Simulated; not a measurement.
# Magnetic state of BaMn2As2 from several starts

Wanted: the moments of BaMn2As2 and the energy of each order that was tried.

Calculated with an electronic-structure code; PBEsol; plane-wave spin-polarised DFT, collinear, default PAW files, self-consistent single point.

**What experiment says.**

“Short- and long-range magnetic order in LaMnAsO” (2015, arxiv:1512.07085) quotes from earlier work for BaMn2As2 (literature sample): moment (ordered moment per Mn at low temperature) 3.88 ± 0.04 μB [literature value in a comparison table; exact low temperature not stated].

## (1) Starting point

The structure is tetragonal, space group I4/mmm (No. 139). Conventional cell: a = 4.264 Å, b = 4.264 Å, c = 13.381 Å, α = 90.00°, β = 90.00°, γ = 90.00°. Nearest to Ba lie 8 As at 3.54 Å. Nearest to Mn lie 4 As at 2.61 Å. As has 4 Mn at 2.61 Å and 4 Ba at 3.54 Å nearest. Farther neighbours are not listed.

## (2) Start 1: ferro ++

A self-consistent run from these starting moments shows which magnetic state they lead to.

All moments start parallel, the simplest order.

The input, input.yaml:

```yaml
crystal:
  lattice:
    - [-2.1318397545, 2.1318397545, 6.6904855244]
    - [2.1318397545, -2.1318397545, 6.6904855244]
    - [2.1318397545, 2.1318397545, -6.6904855244]
  atoms:
    - { symbol: Ba, position: [0.0, 0.0, 0.0] }
    - { symbol: Mn, position: [0.75, 0.25, 0.5], spin: 3.5 }
    - { symbol: Mn, position: [0.25, 0.75, 0.5], spin: 3.5 }
    - { symbol: As, position: [0.63807672, 0.63807672, 0.0] }
    - { symbol: As, position: [0.36192328, 0.36192328, 0.0] }
magnetization:
  spin_polarized: true
kpoints:
  mp_grid: { grid: [12, 12, 12] }
hamiltonian:
  xc: pbesol
scf:
  occupations: { method: fermi_dirac, width: 0.05 }
  lower_state_search: "off"
checkpoint:
  write: ground.run
  compress: false
  write_wavefunctions: false
  write_every: 100000
```

Launch:

```
> dft run input.yaml --threads 8 --pin off --max-ram 15360MiB --backend cpu --events-out ev --progress --plain --runs-dir out
```

Numbers of over 12 decimals in the logs are rounded to 6 here.

What it wrote:

```text
basis.fft_grid_basis auto: the FFT boxes are laid along the combinations [[1, 0, 1], [0, 1, 1], [0, 0, 1]] of the cell's own vectors, 4.264, 4.264 and 7.338 Å long. The dense box has 30×30×50 points. Along the cell's own vectors, as sized, it would have 50×50×50, 2.78 times as many. Of the 16 symmetry operations that the crystal satisfies within crystal.symmetry.tolerance (time reversal apart; of a slab, those that k [...]
Engine: dft, x86_64-unknown-linux-gnu
Pseudopotentials: kind: paw
Pseudopotential: Ba, paw, valence charge 10, recommended cutoff 420 eV (normal), Ba.paw
Pseudopotential: Mn, paw, valence charge 15, recommended cutoff 420 eV (normal), Mn.paw
Pseudopotential: As, paw, valence charge 15, recommended cutoff 420 eV (normal), As.paw
Functional definition: PBEsol
  exchange = pbesol_x
  correlation = pbesol_c
Crystal: 5 atoms, lattice volume = 121.626 Å³
Basis set: ecut = 420 eV, 2383 PW (Γ), FFT grids on a1+a3, a2+a3, a3
Bands: 47, of which v1, the nominal top of the filled ones, is band 35 counted from 1 (34 counted from 0)
Symmetry: 16 space group operations
Space group: I4/mmm (ITA 139), of the structure as read, at distance tolerance 5.0e-5 Å
Magnetic group: BNS 139.531 (UNI 1191), of the structure as read, at distance tolerance 5.0e-5 Å
k-points: 163 of 1728
Non-local potential: Ba, projectors of the file, l = 0: 3, l = 1: 2, l = 2: 2, l = 3: 2
Non-local potential: Mn, projectors of the file, l = 0: 3, l = 1: 2, l = 2: 3, l = 3: 1
Non-local potential: As, projectors of the file, l = 0: 2, l = 1: 2, l = 2: 3, l = 3: 1
PAW form: soft (Blöchl's): semilocal exchange-correlation on the pseudo side does not see the compensation charge
PAW frozen core: Ba, regenerated for the run's functional, and the local potential with it (the file was generated under x = pbe(κ = 0.804, μ = 0.219515), c = pbe(β = 0.066725))
PAW frozen core: Mn, regenerated for the run's functional, and the local potential with it (the file was generated under x = pbe(κ = 0.804, μ = 0.219515), c = pbe(β = 0.066725))
PAW frozen core: As, regenerated for the run's functional, and the local potential with it (the file was generated under x = pbe(κ = 0.804, μ = 0.219515), c = pbe(β = 0.066725))
PAW one-centre angular grid: Ba, 194 points (default); XC on 64 Gauss nodes
PAW one-centre angular grid: Mn, 590 points (default); XC on 64 Gauss nodes
PAW one-centre angular grid: As, 590 points (default); XC on 64 Gauss nodes
Initial density: superposition of atomic densities (chi_scale 0.1, normalization cell, long waves kept (reshape's long-wave potential 0.03 eV rms))
Starting moments: Σ|m| = 7 μB on 2 of 5 sites
Initial wavefunctions: pseudopotential atomic-orbital guess
Functional: x = pbesol(κ = 0.804, μ = 0.123457), c = pbesol(β = 0.046)
SCF iter   1: F=—  HF=-23230.003968 eV  |F-HF|=—  |Δ(HF+E_count)|=         —  Δρ=4.75e-2 (↑4.49e-2 ↓4.75e-2)  dr2=1.38e1  dr2_m=5.58e-2  M=6.153 μB ∫|m|=6.712 μB  β_m=0.30  ethr=3.10e-3  ⟨swp⟩=9.9  Hψ=71163  notcnv=0  defer=71
preconditioner: auto → Kerker (q_TF=auto, 2.488 Å⁻¹)  [metal: Δε(μ)=0.003 eV  Ē_g=8.090 eV  σ=0.050 eV  W_gap=0.02  n_scr=32 (ndim 8)  ℏωp=19.0 eV  f_vac=0.000  D(μ)=5.36/eV (n_scr^D=50)]
spin=Collinear: Kerker preconditioning applied to the charge; magnetization (m = ρ↑ − ρ↓) channel mixes plain (no charge-response kernel on spin).
SCF iter   2: F=—  HF=-23228.622291 eV  |F-HF|=—  |Δ(HF+E_count)|=    1.38e0  Δρ=2.28e-2 (↑1.45e-2 ↓2.28e-2)  dr2=2.30e0  dr2_m=7.94e-2  M=7.120 μB ∫|m|=7.538 μB  β_m=0.30  ethr=3.10e-3  ⟨swp⟩=3.0  Hψ=34565  notcnv=0  defer=747
Mixer restart at iter 2: flushing history
spin-set hold released at iteration 2 (the charge has settled, or the pull on large starting moments outlasts its swing): the magnetisation degrees of freedom join the quasi-Newton model from the next iteration; the mixer history was flushed
SCF iter   3: F=—  HF=-23228.335531 eV  |F-HF|=—  |Δ(HF+E_count)|=   2.87e-1  Δρ=1.43e-2 (↑1.43e-2 ↓1.23e-2)  dr2=9.19e-1  dr2_m=8.65e-2  M=7.157 μB ∫|m|=7.576 μB  β_m=0.41  ethr=3.10e-3  ⟨swp⟩=2.8  Hψ=21777  notcnv=0  defer=879
SCF iter   4: F=—  HF=-23228.175128 eV  |F-HF|=—  |Δ(HF+E_count)|=   1.60e-1  Δρ=1.29e-2 (↑7.74e-3 ↓1.29e-2)  dr2=4.70e-1  dr2_m=7.25e-2  M=7.429 μB ∫|m|=7.828 μB  β_m=0.41  ethr=1.31e-3  ⟨swp⟩=2.9  Hψ=19674  notcnv=0  defer=877
SCF iter   5: F=—  HF=-23228.095469 eV  |F-HF|=—  |Δ(HF+E_count)|=   7.97e-2  Δρ=7.10e-3 (↑4.17e-3 ↓7.10e-3)  dr2=1.20e-1  dr2_m=2.80e-2  M=7.684 μB ∫|m|=8.066 μB  β_m=0.73  ethr=6.71e-4  ⟨swp⟩=3.6  Hψ=26912  notcnv=0  defer=811
SCF iter   6: F=—  HF=-23228.083879 eV  |F-HF|=—  |Δ(HF+E_count)|=   1.16e-2  Δρ=9.69e-4 (↑8.15e-4 ↓9.69e-4)  dr2=1.19e-2  dr2_m=4.01e-5  M=7.840 μB ∫|m|=8.213 μB  β_m=0.66  ethr=1.71e-4  ⟨swp⟩=3.3  Hψ=27395  notcnv=0  defer=817
SCF iter   7: F=—  HF=-23228.081362 eV  |F-HF|=—  |Δ(HF+E_count)|=   2.52e-3  Δρ=6.29e-4 (↑4.44e-4 ↓6.29e-4)  dr2=2.28e-3  dr2_m=1.43e-4  M=7.816 μB ∫|m|=8.193 μB  β_m=0.83  ethr=1.69e-5  ⟨swp⟩=2.1  Hψ=24711  notcnv=0  defer=812
SCF iter   8: F=—  HF=-23228.081053 eV  |F-HF|=—  |Δ(HF+E_count)|=   3.09e-4  Δρ=4.36e-4 (↑4.36e-4 ↓2.30e-4)  dr2=9.89e-4  dr2_m=2.07e-5  M=7.807 μB ∫|m|=8.185 μB  β_m=0.91  ethr=3.26e-6  ⟨swp⟩=2.0  Hψ=19965  notcnv=0  defer=812
SCF iter   9: F=—  HF=-23228.081004 eV  |F-HF|=—  |Δ(HF+E_count)|=   4.86e-5  Δρ=2.78e-4 (↑2.78e-4 ↓1.53e-4)  dr2=2.77e-4  dr2_m=4.82e-6  M=7.797 μB ∫|m|=8.176 μB  β_m=0.96  ethr=1.41e-6  ⟨swp⟩=1.1  Hψ=14620  notcnv=0  defer=812
SCF iter  10: F=—  HF=-23228.080971 eV  |F-HF|=—  |Δ(HF+E_count)|=   3.28e-5  Δρ=2.82e-5 (↑1.74e-5 ↓2.82e-5)  dr2=2.67e-6  dr2_m=2.66e-7  M=7.791 μB ∫|m|=8.171 μB  β_m=0.98  ethr=3.96e-7  ⟨swp⟩=2.0  Hψ=20325  notcnv=0  defer=812
SCF iter  11: F=—  HF=-23228.080971 eV  |F-HF|=—  |Δ(HF+E_count)|=   4.09e-8  Δρ=1.01e-5 (↑5.22e-6 ↓1.01e-5)  dr2=2.35e-7  dr2_m=3.59e-8  M=7.791 μB ∫|m|=8.171 μB  β_m=0.99  ethr=3.82e-9  ⟨swp⟩=2.0  Hψ=25266  notcnv=0  defer=812
SCF iter  12: F=-23228.080971 eV  HF=-23228.080971 eV  |F-HF|=4.80e-10  |Δ(HF+E_count)|=   5.92e-8  Δρ=3.17e-6 (↑1.81e-6 ↓3.17e-6)  dr2=2.14e-8  dr2_m=4.27e-9  M=7.791 μB ∫|m|=8.170 μB  ethr=1.43e-10  ⟨swp⟩=12.1  Hψ=63909  notcnv=0
SCF 1 converged in 12 iterations: F = -23228.080971 eV  dr2 = 2.14e-8
  greatest PAW one-centre occupation: 1.002 electrons in one spin orbital (limit 2), on the Mn atom at site 2 (counted from 0), in its partial waves of l = 1
SCF converged after 12 iterations
Magnetization: 7.7907 μB (38.8954 up, 31.1046 down)
Absolute magnetization: 8.1725 μB (∫|ρ↑−ρ↓|, with the PAW one-centre terms)
Spin contamination: 0.2383 ħ² per cell (⟨S²⟩ above its minimum at these occupations)
Per-site moments (μB) at R_I (Å): [(0.051367, 1.458589), (3.603222, 1.074693), (3.603222, 1.074693), (-0.062173, 1.074693), (-0.062173, 1.074693)]
Free energy (F): -23228.080971 eV
Harris-Foulkes:  -23228.080971 eV  (|F-HF|=4.80e-10)
Internal energy: -23228.043113 eV  (E = F + TS)
E sigma→0 (E₀):  -23228.062042 eV
Entropy (-TS):   -0.037858 eV (-7.572 meV/atom)
Fermi energy:    10.133934 eV
--- Per-component energies (eV) ---
  E_band       = -1117.335434
  E_kinetic    = 974.588470
  E_local      = -10061.434414  (includes V_loc(G=0)·N_el)
  E_nonlocal   = -777.467553
  E_hartree    = 4755.101574
  E_xc         = -544.647591
  E_vxc        = -577.272799  (∫ρ·V_xc dr)
  E_paw        = -11277.330977  (= ΣΔE_a)
  E_vpaw       = -185.960168  (= ΣTr[D̂ρ^β])
  E_aug_tail   = -0.000008  (compensation charges beyond the density's cutoff)
  E_ewald      = -6299.276205
  E_core_change = 2.423591  (= ΣΔE_core)
  E_smearing   = -0.037858  (= −TS)
  E_closure    = -0.000000  (closes the sum)
  Σ components = -23228.080971   (vs F -23228.080971, Δ=0.00e0)
```

It took 19 s on 8 threads of Intel Xeon at 2.70GHz, shared host; peak memory 1.5 GiB; 2.3 min of CPU time.

Reading the cycles: dr2 is the Hartree energy of the density residual (eV), the measure of convergence; HF is the Harris–Foulkes estimate of the energy, which meets the free energy F at convergence.

Site moment by atom:

```
atom  site moment (μB)
 Ba1              0.05
 Mn2              3.60
 Mn3              3.60
 As4             -0.06
 As5             -0.06
```

The run ends ferromagnetic, with moments up to 3.60 μB.

## (3) Order 2, typed as antiferro +−

Opposed moments come next; the k mesh has the same density, so that energies compare.

input.yaml: that of step 2 with these lines changed.

```diff
@@ -8,3 +8,3 @@
     - { symbol: Mn, position: [0.75, 0.25, 0.5], spin: 3.5 }
-    - { symbol: Mn, position: [0.25, 0.75, 0.5], spin: 3.5 }
+    - { symbol: Mn, position: [0.25, 0.75, 0.5], spin: -3.5 }
     - { symbol: As, position: [0.63807672, 0.63807672, 0.0] }
```

What it wrote:

```text
[...]
Crystal: 5 atoms, lattice volume = 121.626 Å³
Basis set: ecut = 420 eV, 2383 PW (Γ), FFT grids on a1+a3, a2+a3, a3
Bands: 47, of which v1, the nominal top of the filled ones, is band 35 counted from 1 (34 counted from 0)
Symmetry: 8 space group operations
[...]
k-points: 163 of 1728 (time reversal used)
[...]
Starting moments: Σ|m| = 7 μB on 2 of 5 sites
Starting magnetic order: antiferromagnet; an inversion exchanges its spin sublattices: spin-degenerate at every k-point
[...]
SCF iter   1: F=—  HF=-23230.337128 eV  |F-HF|=—  |Δ(HF+E_count)|=         —  Δρ=4.22e-2 (↑4.22e-2 ↓4.22e-2)  dr2=1.13e1  dr2_m=3.44e-2  M=0.000 μB ∫|m|=6.963 μB  β_m=0.30  ethr=3.10e-3  ⟨swp⟩=8.6  Hψ=69156  notcnv=0  defer=170
[...]
SCF iter  15: F=-23228.828197 eV  HF=-23228.828197 eV  |F-HF|=1.12e-8  |Δ(HF+E_count)|=   1.04e-9  Δρ=1.34e-6 (↑1.32e-6 ↓1.34e-6)  dr2=9.27e-9  dr2_m=4.40e-11  M=-0.000 μB ∫|m|=8.220 μB  ethr=4.14e-11  ⟨swp⟩=1.5  Hψ=40266  notcnv=0
SCF 1 converged in 15 iterations: F = -23228.828197 eV  dr2 = 9.27e-9
[...]
SCF converged after 15 iterations
an eigenvalue changed by more than its tolerance at an iteration that met the thresholds in force, so the SCF went on 1 time: the last check found none over its tolerance
Magnetization: -0.0000 μB (35.0000 up, 35.0000 down)
Absolute magnetization: 8.2252 μB (∫|ρ↑−ρ↓|, with the PAW one-centre terms)
[...]
Per-site moments (μB) at R_I (Å): [(5.133514070772909e-8, 1.458589), (3.677220, 1.074693), (-3.677220, 1.074693), (3.148881648482639e-7, 1.074693), (3.1488816489743617e-7, 1.074693)]
Free energy (F): -23228.828197 eV
[...]
Internal energy: -23228.827188 eV  (E = F + TS)
E sigma→0 (E₀):  -23228.827693 eV
Entropy (-TS):   -0.001009 eV (-0.202 meV/atom)
Fermi energy:    10.198507 eV
[...]
```

It took 36 s on 8 threads; peak memory 1.5 GiB; 4.5 min of CPU time.

Site moment by atom:

```
atom  site moment (μB)
 Ba1              0.00
 Mn2              3.68
 Mn3             -3.68
 As4              0.00
 As5              0.00
```

The run ends antiferromagnetic, with moments up to 3.68 μB, 149 meV an atom below the first run in free energy.

## (4) Start 3: antiferro q=(0,1/2,0) +−+−

Wavevectors q are in fractions of the reciprocal vectors of the first cell as typed.

This order needs a doubled cell of 10 atoms.

input.yaml, the sections that differ from step 3:

```yaml
crystal:
  lattice:
    - [-2.1318397545, 2.1318397545, 6.6904855244]
    - [4.263679509, -4.263679509, 13.3809710488]
    - [2.1318397545, 2.1318397545, -6.6904855244]
  atoms:
    - { symbol: Ba, position: [0.0, 0.0, 0.0] }
    - { symbol: Ba, position: [0.0, 0.5, 0.0] }
    - { symbol: Mn, position: [0.75, 0.125, 0.5], spin: 3.5 }
    - { symbol: Mn, position: [0.75, 0.625, 0.5], spin: -3.5 }
    - { symbol: Mn, position: [0.25, 0.375, 0.5], spin: 3.5 }
    - { symbol: Mn, position: [0.25, 0.875, 0.5], spin: -3.5 }
    - { symbol: As, position: [0.63807672, 0.31903836, 0.0] }
    - { symbol: As, position: [0.63807672, 0.81903836, 0.0] }
    - { symbol: As, position: [0.36192328, 0.18096164, 0.0] }
    - { symbol: As, position: [0.36192328, 0.68096164, 0.0] }
kpoints:
  mp_grid: { grid: [12, 6, 12] }
# magnetization, hamiltonian, scf, checkpoint: as in step 3
```

What it wrote:

```text
[...]
Crystal: 10 atoms, lattice volume = 243.252 Å³
Basis set: ecut = 420 eV, 4767 PW (Γ), FFT grids on a1+a3, a2+2a3, a3
Bands: 93, of which v1, the nominal top of the filled ones, is band 70 counted from 1 (69 counted from 0)
Symmetry: 4 space group operations
[...]
k-points: 242 of 864
[...]
Starting moments: Σ|m| = 14 μB on 4 of 10 sites
[...]
Free energy (F): -46456.943512 eV
[...]
Internal energy: -46456.894097 eV  (E = F + TS)
E sigma→0 (E₀):  -46456.918804 eV
Entropy (-TS):   -0.049416 eV (-4.942 meV/atom)
Fermi energy:    10.199772 eV
[...]
[key lines of the parts left out:]
SCF converged after 13 iterations
Magnetization: 0.0000 μB (70.0000 up, 70.0000 down)
```

It took 60 s on 8 threads; peak memory 5.5 GiB.

Site moment by atom:

```
atom  site moment (μB)
 Ba1              0.00
 Ba2              0.00
 Mn3              3.68
 Mn4             -3.68
 Mn5              3.68
 Mn6             -3.68
 As7              0.00
 As8              0.00
 As9              0.00
As10              0.00
```

The run ends antiferromagnetic, with moments up to 3.68 μB, 78.2 meV an atom below the first run in free energy.

## (5) Run 4 (antiferro q=(0,0,1/2) +−+−)

The density is converged from the given moments; the state reached depends on that start.

This order needs a doubled cell of 10 atoms.

This run holds the same structure in another cell (b 14.677 → 7.338 Å, c 7.338 → 14.677 Å).

input.yaml, the sections that differ from step 4:

```yaml
crystal:
  lattice:
    - [-2.1318397545, 2.1318397545, 6.6904855244]
    - [2.1318397545, -2.1318397545, 6.6904855244]
    - [4.263679509, 4.263679509, -13.3809710488]
  atoms:
    - { symbol: Ba, position: [0.0, 0.0, 0.0] }
    - { symbol: Ba, position: [0.0, 0.0, 0.5] }
    - { symbol: Mn, position: [0.75, 0.25, 0.25], spin: 3.5 }
    - { symbol: Mn, position: [0.75, 0.25, 0.75], spin: -3.5 }
    - { symbol: Mn, position: [0.25, 0.75, 0.25], spin: 3.5 }
    - { symbol: Mn, position: [0.25, 0.75, 0.75], spin: -3.5 }
    - { symbol: As, position: [0.63807672, 0.63807672, 0.0] }
    - { symbol: As, position: [0.63807672, 0.63807672, 0.5] }
    - { symbol: As, position: [0.36192328, 0.36192328, 0.0] }
    - { symbol: As, position: [0.36192328, 0.36192328, 0.5] }
kpoints:
  mp_grid: { grid: [12, 12, 6] }
# magnetization, hamiltonian, scf, checkpoint: as in step 4
```

What it wrote:

```text
[...]
Crystal: 10 atoms, lattice volume = 243.252 Å³
Basis set: ecut = 420 eV, 4769 PW (Γ)
Bands: 93, of which v1, the nominal top of the filled ones, is band 70 counted from 1 (69 counted from 0)
Symmetry: 8 space group operations
[...]
k-points: 154 of 864
[...]
Starting moments: Σ|m| = 14 μB on 4 of 10 sites
[...]
Free energy (F): -46457.138113 eV
[...]
Internal energy: -46457.122994 eV  (E = F + TS)
E sigma→0 (E₀):  -46457.130554 eV
Entropy (-TS):   -0.015119 eV (-1.512 meV/atom)
Fermi energy:    10.196803 eV
[...]
[key lines of the parts left out:]
SCF converged after 13 iterations
Magnetization: 0.0000 μB (70.0000 up, 70.0000 down)
```

The job ended after 41 s (8 threads; peak memory 4.1 GiB).

The run ends antiferromagnetic, with moments up to 3.68 μB, 97.6 meV an atom below the first run in free energy.

## (6) The states side by side

Lowest of the starts tried; no proof of the ground state. Ranking, by row:

```
               typed order        final state  order kept  energy over the lowest (meV an atom)  energy (meV a magnetic atom)  largest moment (μB)  net moment (μB a cell)  atoms
              antiferro +-  antiferromagnetic         yes                                     0                             0                3.677                       0      5
antiferro q=(0,0,1/2) +-+-  antiferromagnetic         yes                                 51.83                         129.6                3.684                       0     10
antiferro q=(0,1/2,0) +-+-  antiferromagnetic         yes                                 71.29                         178.2                 3.68                       0     10
                  ferro ++      ferromagnetic         yes                                 149.4                         373.6                3.603                   7.791      5
```

## (7) Do the couplings give these energies?

Couplings from a run on the lowest state (constrained moments), the nearest shells, then any above a tenth of the largest J:

```
 pair  distance (Å)  mean J (meV)  range within the shell (meV)
Mn–Mn          3.01         -51.8                             0
Mn–Mn          4.26         -20.0                             0
Mn–Mn          6.03       0.00498                             0
Mn–Mn          6.69         -6.45                             0
Mn–Mn          6.74        0.0868                             0
Mn–Mn          7.34         -1.13                             0
Mn–Mn          7.93        -0.853                           1.4
Mn–Mn          8.53         0.468                             0
```

With E = −Σ J e·e over ordered pairs, summed pair by pair out to 11.25 Å, the orders cost (meV a magnetic atom):

```
               typed order  self-consistent  from the couplings
              antiferro +-              0.0                 0.0
antiferro q=(0,0,1/2) +-+-            129.6                59.4
antiferro q=(0,1/2,0) +-+-            178.2               139.6
                  ferro ++            373.6               449.6
```

## (8) Outcome

```json
{
  "lowest state found": "antiferromagnetic (typed antiferro +−)",
  "largest site moment in that state": "3.68 μB",
  "net moment a cell in that state": "0 μB",
  "next state": "antiferromagnetic, 130 meV a magnetic atom higher"
}
```

What this shows: Of the runs that finished, the antiferromagnetic state from the start «antiferro +−» lies lowest, with moments up to 3.68 μB, 130 meV a magnetic atom below the next, another antiferromagnetic state. The moments on Mn change by no more than 3 % between the orders, so they keep their size. The couplings rank the orders as the self-consistent runs do; the largest miss is 76.0 meV, on an order at 374 meV.

**Limits.** Only free energies at a smearing of 0.05 eV are compared; with states at the Fermi level the differences shift at zero width. Only 4 distinct end states were reached, which is no proof of the ground state: further patterns and wavevectors are not in the ranking. Computed site moments are spin alone, inside a sphere; measured ones hold the orbital part as well. The cell is a computed entry of a database, at its computed volume; whether it is the phase that this substance takes at low temperature was not checked, so the results belong to this structure alone. The program's own search for lower states was off in the run that this rests on.

Computed beside measured:

| quantity | measured | PBEsol |
| --- | --- | --- |
| moment (Mn) (μB) | 3.88 | 3.68 (-5.2 %) |

Measured values from arxiv:1512.07085 (2015).

Verdict: The moment is off by -5.2 %. No cell relaxation is part of this session.

[Logs and program files are shortened in this print: banners, set-up blocks, solver, clock and traceback lines can be left out without a mark of their own.]

[Logs are printed without paths, hosts, clocks, repeated set-up lines and the standing remarks that a program may print on its own settings, such as how far it seeks lower states.]

[Hosts, paths, dates, database ids (printed as entryN), source tags and the programs' standing remarks are cut or masked in the printed files.]

[Where a cell is said to come from a database of computed structures, the database is the Materials Project.]
